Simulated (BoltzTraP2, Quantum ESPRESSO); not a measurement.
## TlCl: deformation potentials from strained cells

Aim: how do the band edges of TlCl move and split under small strains? The cell was relaxed beforehand at this level; its volume lies 11.5 % under that of the starting entry.

Main program and level: Quantum ESPRESSO 7.5; DFT LDA, scalar-relativistic, plane waves, GBRV ultrasoft pseudopotentials.

The database entry behind the starting cell differs from later determinations by our own check (0.1 to 0.3 % short, probably kX units), so it need not match the best structure at ambient conditions.

## Step 1: Set-up

Symmetry: Pm-3m, No. 221, cubic system. Conventional cell: a = 3.682 Å, b = 3.682 Å, c = 3.682 Å, α = 90.00°, β = 90.00°, γ = 90.00°. Nearest to Tl lie 8 Cl at 3.19 Å. Cl has 8 Tl at 3.19 Å nearest. Farther neighbours and most contacts between anions are not listed.

## Step 2: Ground state

The self-consistent density of the unstrained cell, on which its band runs build.

scf.in

```
&control
   calculation = 'scf'
   prefix = 'x'
   outdir = './tmp'
   pseudo_dir = './pseudo'
   tprnfor = .true.
   tstress = .true.
/
&system
   ibrav = 0
   nat = 2
   ntyp = 2
   ecutwfc = 40.0
   ecutrho = 240.0
   occupations = 'fixed'
   nbnd = 12
/
&electrons
   conv_thr = 1.0d-12
   mixing_beta = 0.7
   electron_maxstep = 100
/
ATOMIC_SPECIES
 Tl    204.3800  Tl.upf
 Cl     35.4500  Cl.upf
CELL_PARAMETERS angstrom
     3.681696780    0.000000000    0.000000000
     0.000000000    3.681696780    0.000000000
     0.000000000    0.000000000    3.681696780
ATOMIC_POSITIONS crystal
 Tl     0.000000000   0.000000000   0.000000000
 Cl     0.500000000   0.500000000   0.500000000
K_POINTS automatic
 6 6 6 0 0 0
```

Started as:

```sh
$ OMP_NUM_THREADS=1 mpirun -n 4 pw.x -nk 4 -in scf.in > scf.out
```

The log of the run:

```text
Program PWSCF v.7.5

     This program is part of the open-source Quantum ESPRESSO suite
     for quantum simulation of materials; please cite
         "P. Giannozzi et al., J. Phys.:Condens. Matter 21 395502 (2009);
         "P. Giannozzi et al., J. Phys.:Condens. Matter 29 465901 (2017);
         "P. Giannozzi et al., J. Chem. Phys. 152 154105 (2020);
     in publications or presentations arising from this work. More details at

     Message from routine setup:
[...]
Computing stress (Cartesian axis) and pressure

     negative rho (up, down):  6.474E-02 0.000E+00
          total   stress  (Ry/bohr**3)                   (kbar)     P=       -5.66
  -0.00003847   0.00000000   0.00000000           -5.66        0.00        0.00
   0.00000000  -0.00003847   0.00000000            0.00       -5.66        0.00
   0.00000000   0.00000000  -0.00003847            0.00        0.00       -5.66

     Writing all to output data dir ./tmp/x.save/ :
     XML data file, charge density, pseudopotentials, collected wavefunctions

   JOB DONE.
[key lines of the parts left out:]
!    total energy              =    -178.28508283 Ry
convergence has been achieved in  23 iterations
```

The job ended after 5 s (4 MPI ranks of Arm Neoverse V2, shared host; peak memory 0.08 GiB; 20 s of CPU time).

This step gave:

```yaml
free_energy: -2425.6921 eV
energy_per_atom: -1212.8461 eV
volume_per_atom: 24.95 Å³
pressure: -0.5660 GPa
gap_on_the_ground_state_mesh: 1.540 eV
```

At this level the gap is 1.54 eV on the k-mesh of the self-consistent run, which can miss the band edges.

## Step 3: Curvature at the band edges

Central differences along 13 directions give the curvature at each extremum. Two step lengths are used, which the caption names.

bands.in

```
&control
  verbosity = 'high'
   calculation = 'bands'
   prefix = 'x'
   outdir = './tmp'
   pseudo_dir = './pseudo'
/
&system
  nbnd = 18
   ibrav = 0
   nat = 2
   ntyp = 2
   ecutwfc = 40.0
   ecutrho = 240.0
   occupations = 'fixed'
/
&electrons
  diago_full_acc = .true.
  diago_thr_init = 1.0d-9
   conv_thr = 1.0d-12
   mixing_beta = 0.7
   electron_maxstep = 100
/
ATOMIC_SPECIES
 Tl    204.3800  Tl.upf
 Cl     35.4500  Cl.upf
CELL_PARAMETERS angstrom
     3.681696780    0.000000000    0.000000000
     0.000000000    3.681696780    0.000000000
     0.000000000    0.000000000    3.681696780
ATOMIC_POSITIONS crystal
 Tl     0.000000000   0.000000000   0.000000000
 Cl     0.500000000   0.500000000   0.500000000
K_POINTS crystal
 159
   0.000000000  0.000000000 -0.500000000 1
   0.023438410  0.000000000 -0.500000000 1
   0.000000000  0.023438410 -0.500000000 1
   0.000000000  0.000000000 -0.476561590 1
   0.016573458  0.016573458 -0.500000000 1
   0.016573458 -0.016573458 -0.500000000 1
   0.016573458  0.000000000 -0.483426542 1
   0.016573458  0.000000000 -0.516573458 1
      [... 151 more points cut here ...]
```

Started as:

```sh
$ OMP_NUM_THREADS=1 mpirun -n 4 pw.x -nk 4 -in bands.in > bands.out
```

The log of the run:

```text
[banner, memory and clock lines left out]
Program PWSCF v.7.5

     Atomic positions and unit cell read from directory:
     ./tmp/x.save/

     Message from routine setup:
     using ibrav=0 with symmetry is DISCOURAGED, use correct ibrav instead

     G-vector sticks info

     bravais-lattice index     =            0
     lattice parameter (alat)  =       6.9574  a.u.
     unit-cell volume          =     336.7756 (a.u.)^3
     number of atoms/cell      =            2
     number of atomic types    =            2
     number of electrons       =        20.00
[...]
-7.2630  -3.3044  -3.1152  -3.1100  -3.1098  -2.9679   0.4821   5.3202
[...]
21.4433  21.9136

          k = 0.0000 0.0234-0.5000 (  1432 PWs)   bands (ev):

[...]
21.4433  21.9136

          k = 0.0000 0.0000-0.4766 (  1430 PWs)   bands (ev):

[...]
21.1976  22.1625

     [... levels at further points cut ...]
          k = 0.0271-0.0271-0.5271 (  1434 PWs)   bands (ev):

    -7.2648  -3.3030  -3.1150  -3.1105  -3.1063  -2.9690   0.4989   5.2878
     5.3279   6.8004   8.5402  13.1411  13.2491  14.8946  18.5700  20.4326
    21.1075  22.0875

     XML data file, pseudopotentials, collected wavefunctions
```

The job ended after 13 s (4 MPI ranks; peak memory 0.09 GiB).

This step gave:

```
gap                             : 1.540 eV
least direct gap at the extrema : 1.540 eV
```

Principal masses from central differences at 0.008 and 0.03 1/Å; none where several bands meet, where no mass tensor could be fitted or where the gap at the point is too small for a parabola; 0.04 and 0.08 1/Å away from Γ, where the plane-wave count jumps with k. Band extrema:

```
      band  point    k1    k2    k3  valleys in the zone  degeneracy  E - E_VBM (eV)  direct gap there (eV)  m1 (m_e)  m2 (m_e)  m3 (m_e)  DOS mass of one valley (m_e)  conductivity mass (m_e)  non-parabolicity (1/eV)
conduction      X     0     0  -0.5                    3           1            1.54                   1.54     0.123     0.248     0.248                         0.197                    0.186                        -
conduction      R  -0.5  -0.5  -0.5                    1           3           1.799                  4.005         -         -         -                             -                        -                        -
   valence      X     0     0  -0.5                    3           1               0                   1.54     0.168     0.492     0.492                         0.344                      0.3                        -
```

The refined gap is 1.540 eV, within a few meV of the value on the ground-state mesh. Spin–orbit coupling is left out, and with these heavy atoms it can move the edges and change the masses.

## Step 4: Ground state of the strained cell: uniform, +1 %

Uniform scaling of the cell gives the volume potentials and the stiffness against it.

The cell differs from the one that the last finished run ended in (a 3.682 → 3.719 Å, b 3.682 → 3.719 Å, c 3.682 → 3.719 Å).

Edit scf.in of step 2 so:

```diff
@@ -18,3 +18,3 @@
 &electrons
-   conv_thr = 1.0d-12
+   conv_thr = 1.0d-10
    mixing_beta = 0.7
@@ -26,5 +26,5 @@
 CELL_PARAMETERS angstrom
-     3.681696780    0.000000000    0.000000000
-     0.000000000    3.681696780    0.000000000
-     0.000000000    0.000000000    3.681696780
+     3.718513748    0.000000000    0.000000000
+     0.000000000    3.718513748    0.000000000
+     0.000000000    0.000000000    3.718513748
 ATOMIC_POSITIONS crystal
```

Started as:

```sh
$ OMP_NUM_THREADS=1 mpirun -n 4 pw.x -nk 4 -in scf.in > scf.out
```

The log of the run:

```text
[banner, memory and clock lines left out]
Program PWSCF v.7.5

     Message from routine setup:
     using ibrav=0 with symmetry is DISCOURAGED, use correct ibrav instead

     G-vector sticks info

     bravais-lattice index     =            0
     lattice parameter (alat)  =       7.0270  a.u.
     unit-cell volume          =     346.9803 (a.u.)^3
     number of atoms/cell      =            2
     number of atomic types    =            2
     number of electrons       =        20.00
[...]
Total force =     0.000000     Total SCF correction =     0.000000

     Computing stress (Cartesian axis) and pressure

     negative rho (up, down):  6.508E-02 0.000E+00
          total   stress  (Ry/bohr**3)                   (kbar)     P=      -16.48
  -0.00011205   0.00000000   0.00000000          -16.48        0.00        0.00
   0.00000000  -0.00011205   0.00000000            0.00      -16.48        0.00
   0.00000000   0.00000000  -0.00011205            0.00        0.00      -16.48

     XML data file, charge density, pseudopotentials, collected wavefunctions
[key lines of the parts left out:]
!    total energy              =    -178.28497127 Ry
convergence has been achieved in  11 iterations
```

Elapsed: 3.3 s, on 4 MPI ranks; peak memory 0.22 GiB.

The run ends at a pressure of -1.65 GPa.

## Step 5: Strained cell: uniform, +1 %

The levels at the band extrema in this cell.

bands.in

```
&control
  verbosity = 'high'
   calculation = 'bands'
   prefix = 'x'
   outdir = './tmp'
   pseudo_dir = './pseudo'
/
&system
  nbnd = 18
   ibrav = 0
   nat = 2
   ntyp = 2
   ecutwfc = 40.0
   ecutrho = 240.0
   occupations = 'fixed'
/
&electrons
  diago_full_acc = .true.
  diago_thr_init = 1.0d-9
   conv_thr = 1.0d-10
   mixing_beta = 0.7
   electron_maxstep = 100
/
ATOMIC_SPECIES
 Tl    204.3800  Tl.upf
 Cl     35.4500  Cl.upf
CELL_PARAMETERS angstrom
     3.718513748    0.000000000    0.000000000
     0.000000000    3.718513748    0.000000000
     0.000000000    0.000000000    3.718513748
ATOMIC_POSITIONS crystal
 Tl     0.000000000   0.000000000   0.000000000
 Cl     0.500000000   0.500000000   0.500000000
K_POINTS crystal
 7
   0.000000000  0.000000000  0.500000000 1
   0.000000000  0.500000000  0.000000000 1
   0.500000000  0.000000000  0.000000000 1
   0.500000000  0.500000000  0.500000000 1
   0.000000000  0.000000000  0.500000000 1
   0.000000000  0.500000000  0.000000000 1
   0.500000000  0.000000000  0.000000000 1
```

Started as:

```sh
$ OMP_NUM_THREADS=1 mpirun -n 4 pw.x -nk 4 -in bands.in > bands.out
```

The log of the run:

```text
[banner, memory and clock lines left out]
Program PWSCF v.7.5

     Atomic positions and unit cell read from directory:
     ./tmp/x.save/

     Message from routine setup:
     using ibrav=0 with symmetry is DISCOURAGED, use correct ibrav instead

     G-vector sticks info

     bravais-lattice index     =            0
     lattice parameter (alat)  =       7.0270  a.u.
     unit-cell volume          =     346.9803 (a.u.)^3
     number of atoms/cell      =            2
     number of atomic types    =            2
     number of electrons       =        20.00
[...]
-7.5492  -3.6845  -3.5019  -3.5014  -3.5014  -3.3721   0.2194   4.9913
[...]
20.7672  21.4195

          k = 0.5000 0.0000 0.0000 (  1462 PWs)   bands (ev):

[...]
20.7672  21.4195

          k = 0.5000 0.5000 0.5000 (  1472 PWs)   bands (ev):

[...]
22.8937  22.8937

     [... levels at further points cut ...]
          k = 0.5000 0.0000 0.0000 (  1462 PWs)   bands (ev):

    -7.5492  -3.6845  -3.5019  -3.5014  -3.5014  -3.3721   0.2194   4.9913
     4.9913   6.3976   8.0233  12.7446  12.7446  14.5414  17.9264  20.0960
    20.7672  21.4195

     XML data file, pseudopotentials, collected wavefunctions
```

Run time: 1.5 s. Hardware: 4 MPI ranks; peak memory 0.22 GiB; 5.8 s of CPU time.

From the highest filled level of the list; bands 1 to 10 are filled. Levels at the listed points:

```csv
k1,k2,k3,band 8 (eV),band 9 (eV),band 10 (eV),band 11 (eV),band 12 (eV),band 13 (eV)
0,0,0.5,-1.406,-1.406,0,1.626,6.347,6.347
0,0.5,0,-1.406,-1.406,0,1.626,6.347,6.347
0.5,0,0,-1.406,-1.406,0,1.626,6.347,6.347
0.5,0.5,0.5,-2.476,-2.476,-2.222,1.944,1.944,1.944
0,0,0.5,-1.406,-1.406,0,1.626,6.347,6.347
0,0.5,0,-1.406,-1.406,0,1.626,6.347,6.347
0.5,0,0,-1.406,-1.406,0,1.626,6.347,6.347
```

## Step 6: Ground state of the strained cell: uniform, -1 %

The same strain reversed: the difference of the two runs gives the linear term.

The cell differs from the one that the last finished run ended in (a 3.719 → 3.645 Å, b 3.719 → 3.645 Å, c 3.719 → 3.645 Å).

Edit scf.in of step 4 so:

```diff
@@ -26,5 +26,5 @@
 CELL_PARAMETERS angstrom
-     3.718513748    0.000000000    0.000000000
-     0.000000000    3.718513748    0.000000000
-     0.000000000    0.000000000    3.718513748
+     3.644879812    0.000000000    0.000000000
+     0.000000000    3.644879812    0.000000000
+     0.000000000    0.000000000    3.644879812
 ATOMIC_POSITIONS crystal
```

Started as:

```sh
$ OMP_NUM_THREADS=1 mpirun -n 4 pw.x -nk 4 -in scf.in > scf.out
```

The log of the run:

```text
[banner, memory and clock lines left out]
Program PWSCF v.7.5

     Message from routine setup:
     using ibrav=0 with symmetry is DISCOURAGED, use correct ibrav instead

     G-vector sticks info

     bravais-lattice index     =            0
     lattice parameter (alat)  =       6.8878  a.u.
     unit-cell volume          =     326.7731 (a.u.)^3
     number of atoms/cell      =            2
     number of atomic types    =            2
     number of electrons       =        20.00
[...]
Total force =     0.000000     Total SCF correction =     0.000000

     Computing stress (Cartesian axis) and pressure

     negative rho (up, down):  6.435E-02 0.000E+00
          total   stress  (Ry/bohr**3)                   (kbar)     P=        6.95
   0.00004723   0.00000000   0.00000000            6.95        0.00        0.00
   0.00000000   0.00004723   0.00000000            0.00        6.95        0.00
   0.00000000   0.00000000   0.00004723            0.00        0.00        6.95

     XML data file, charge density, pseudopotentials, collected wavefunctions
[key lines of the parts left out:]
!    total energy              =    -178.28442113 Ry
convergence has been achieved in  12 iterations
```

Wall time 3.1 s (4 MPI ranks); peak memory 0.22 GiB; 12 s of CPU time.

A gap read on the k-mesh alone can miss the band edges.

## Step 7: Strained cell: uniform, -1 %

Edit bands.in of step 5 so:

```diff
@@ -27,5 +27,5 @@
 CELL_PARAMETERS angstrom
-     3.718513748    0.000000000    0.000000000
-     0.000000000    3.718513748    0.000000000
-     0.000000000    0.000000000    3.718513748
+     3.644879812    0.000000000    0.000000000
+     0.000000000    3.644879812    0.000000000
+     0.000000000    0.000000000    3.644879812
 ATOMIC_POSITIONS crystal
```

Started as:

```sh
$ OMP_NUM_THREADS=1 mpirun -n 4 pw.x -nk 4 -in bands.in > bands.out
```

The log of the run:

```text
[banner, memory and clock lines left out]
Program PWSCF v.7.5

     Atomic positions and unit cell read from directory:
     ./tmp/x.save/

     Message from routine setup:
     using ibrav=0 with symmetry is DISCOURAGED, use correct ibrav instead

     G-vector sticks info

     bravais-lattice index     =            0
     lattice parameter (alat)  =       6.8878  a.u.
     unit-cell volume          =     326.7731 (a.u.)^3
     number of atoms/cell      =            2
     number of atomic types    =            2
     number of electrons       =        20.00
[...]
-6.9667  -2.9155  -2.7201  -2.7070  -2.7070  -2.5488   0.7452   5.7127
[...]
22.1956  22.4300

          k = 0.5000 0.0000 0.0000 (  1406 PWs)   bands (ev):

[...]
22.1956  22.4300

          k = 0.5000 0.5000 0.5000 (  1376 PWs)   bands (ev):

[...]
23.8727  23.8727

     [... levels at further points cut ...]
          k = 0.5000 0.0000 0.0000 (  1406 PWs)   bands (ev):

    -6.9667  -2.9155  -2.7201  -2.7070  -2.7070  -2.5488   0.7452   5.7127
     5.7127   7.3753   8.8259  13.6590  13.6590  15.2123  19.0322  20.9666
    22.1956  22.4300

     XML data file, pseudopotentials, collected wavefunctions
```

Wall time 1.5 s (4 MPI ranks); peak memory 0.22 GiB; 5.6 s of CPU time.

From the highest filled level of the list; bands 1 to 10 are filled. Levels at the listed points:

```csv
k1,k2,k3,band 8 (eV),band 9 (eV),band 10 (eV),band 11 (eV),band 12 (eV),band 13 (eV)
0,0,0.5,-1.663,-1.663,0,1.45,6.284,6.284
0,0.5,0,-1.663,-1.663,0,1.45,6.284,6.284
0.5,0,0,-1.663,-1.663,0,1.45,6.284,6.284
0.5,0.5,0.5,-2.812,-2.812,-2.194,1.644,1.644,1.644
0,0,0.5,-1.663,-1.663,0,1.45,6.284,6.284
0,0.5,0,-1.663,-1.663,0,1.45,6.284,6.284
0.5,0,0,-1.663,-1.663,0,1.45,6.284,6.284
```

## Step 8: Ground state of the strained cell: along z, +1 %

A stretch along z lowers the symmetry: it can split degenerate edges and shift valleys on the z axis against those on x and y.

The cell differs from the one that the last finished run ended in (a 3.645 → 3.682 Å, b 3.645 → 3.682 Å, c 3.645 → 3.719 Å).

Edit scf.in of step 6 so:

```diff
@@ -26,5 +26,5 @@
 CELL_PARAMETERS angstrom
-     3.644879812    0.000000000    0.000000000
-     0.000000000    3.644879812    0.000000000
-     0.000000000    0.000000000    3.644879812
+     3.681696780    0.000000000    0.000000000
+     0.000000000    3.681696780    0.000000000
+     0.000000000    0.000000000    3.718513748
 ATOMIC_POSITIONS crystal
```

Started as:

```sh
$ OMP_NUM_THREADS=1 mpirun -n 4 pw.x -nk 4 -in scf.in > scf.out
```

The log of the run:

```text
[banner, memory and clock lines left out]
Program PWSCF v.7.5

     Message from routine setup:
     using ibrav=0 with symmetry is DISCOURAGED, use correct ibrav instead

     G-vector sticks info

     bravais-lattice index     =            0
     lattice parameter (alat)  =       6.9574  a.u.
     unit-cell volume          =     340.1434 (a.u.)^3
     number of atoms/cell      =            2
     number of atomic types    =            2
     number of electrons       =        20.00
[...]
Total force =     0.000000     Total SCF correction =     0.000000

     Computing stress (Cartesian axis) and pressure

     negative rho (up, down):  6.486E-02 0.000E+00
          total   stress  (Ry/bohr**3)                   (kbar)     P=       -9.48
  -0.00005867   0.00000000   0.00000000           -8.63        0.00        0.00
   0.00000000  -0.00005867   0.00000000            0.00       -8.63        0.00
   0.00000000   0.00000000  -0.00007609            0.00        0.00      -11.19

     XML data file, charge density, pseudopotentials, collected wavefunctions
[key lines of the parts left out:]
!    total energy              =    -178.28512635 Ry
convergence has been achieved in  12 iterations
```

Wall time 4.7 s (4 MPI ranks); peak memory 0.22 GiB.

The run ends at a pressure of -0.95 GPa.

## Step 9: Strained cell: along z, +1 %

Edit bands.in of step 7 so:

```diff
@@ -27,5 +27,5 @@
 CELL_PARAMETERS angstrom
-     3.644879812    0.000000000    0.000000000
-     0.000000000    3.644879812    0.000000000
-     0.000000000    0.000000000    3.644879812
+     3.681696780    0.000000000    0.000000000
+     0.000000000    3.681696780    0.000000000
+     0.000000000    0.000000000    3.718513748
 ATOMIC_POSITIONS crystal
```

Started as:

```sh
$ OMP_NUM_THREADS=1 mpirun -n 4 pw.x -nk 4 -in bands.in > bands.out
```

The log of the run:

```text
[banner, memory and clock lines left out]
Program PWSCF v.7.5

     Atomic positions and unit cell read from directory:
     ./tmp/x.save/

     Message from routine setup:
     using ibrav=0 with symmetry is DISCOURAGED, use correct ibrav instead

     G-vector sticks info

     bravais-lattice index     =            0
     lattice parameter (alat)  =       6.9574  a.u.
     unit-cell volume          =     340.1434 (a.u.)^3
     number of atoms/cell      =            2
     number of atomic types    =            2
     number of electrons       =        20.00
[...]
-7.3544  -3.4290  -3.2475  -3.2424  -3.2423  -3.1036   0.4096   5.1912
[...]
21.2757  21.8523

          k = 0.5000 0.0000 0.0000 (  1442 PWs)   bands (ev):

[...]
21.2757  21.8523

          k = 0.5000 0.5000 0.4950 (  1472 PWs)   bands (ev):

[...]
23.1373  23.2735

     [... levels at further points cut ...]
          k = 0.5000 0.0000 0.0000 (  1442 PWs)   bands (ev):

    -7.3544  -3.4290  -3.2475  -3.2424  -3.2423  -3.1036   0.4096   5.1912
     5.2472   6.7068   8.2591  12.9322  13.1311  14.7560  18.2744  20.3482
    21.2757  21.8523

     XML data file, pseudopotentials, collected wavefunctions
```

The job ended after 1.5 s (4 MPI ranks; peak memory 0.22 GiB).

From the highest filled level of the list; bands 1 to 10 are filled. Levels at the listed points:

| k1 | k2 | k3 | band 8 (eV) | band 9 (eV) | band 10 (eV) | band 11 (eV) | band 12 (eV) | band 13 (eV) |
| --- | --- | --- | --- | --- | --- | --- | --- | --- |
| 0 | 0 | 0.5 | -1.489 | -1.489 | 0 | 1.603 | 6.344 | 6.344 |
| 0 | 0.5 | 0 | -1.534 | -1.478 | -0.0189 | 1.533 | 6.207 | 6.405 |
| 0.5 | 0 | 0 | -1.534 | -1.478 | -0.0189 | 1.533 | 6.207 | 6.405 |
| 0.5 | 0.5 | 0.5 | -2.607 | -2.578 | -2.223 | 1.813 | 1.813 | 1.883 |
| 0 | 0 | 0.5 | -1.489 | -1.489 | 0 | 1.603 | 6.344 | 6.344 |
| 0 | 0.5 | 0 | -1.534 | -1.478 | -0.0189 | 1.533 | 6.207 | 6.405 |
| 0.5 | 0 | 0 | -1.534 | -1.478 | -0.0189 | 1.533 | 6.207 | 6.405 |

[end of part 1 of 2]

[Launcher and loader lines and one remark on files are left out of these logs.]

[Logs are printed without paths, hosts, clocks, repeated set-up lines and the standing remarks that a program may print on its own settings, such as how far it seeks lower states.]

[Hosts, paths, dates, database ids (printed as entryN), source tags and the programs' standing remarks are cut or masked in the printed files.]
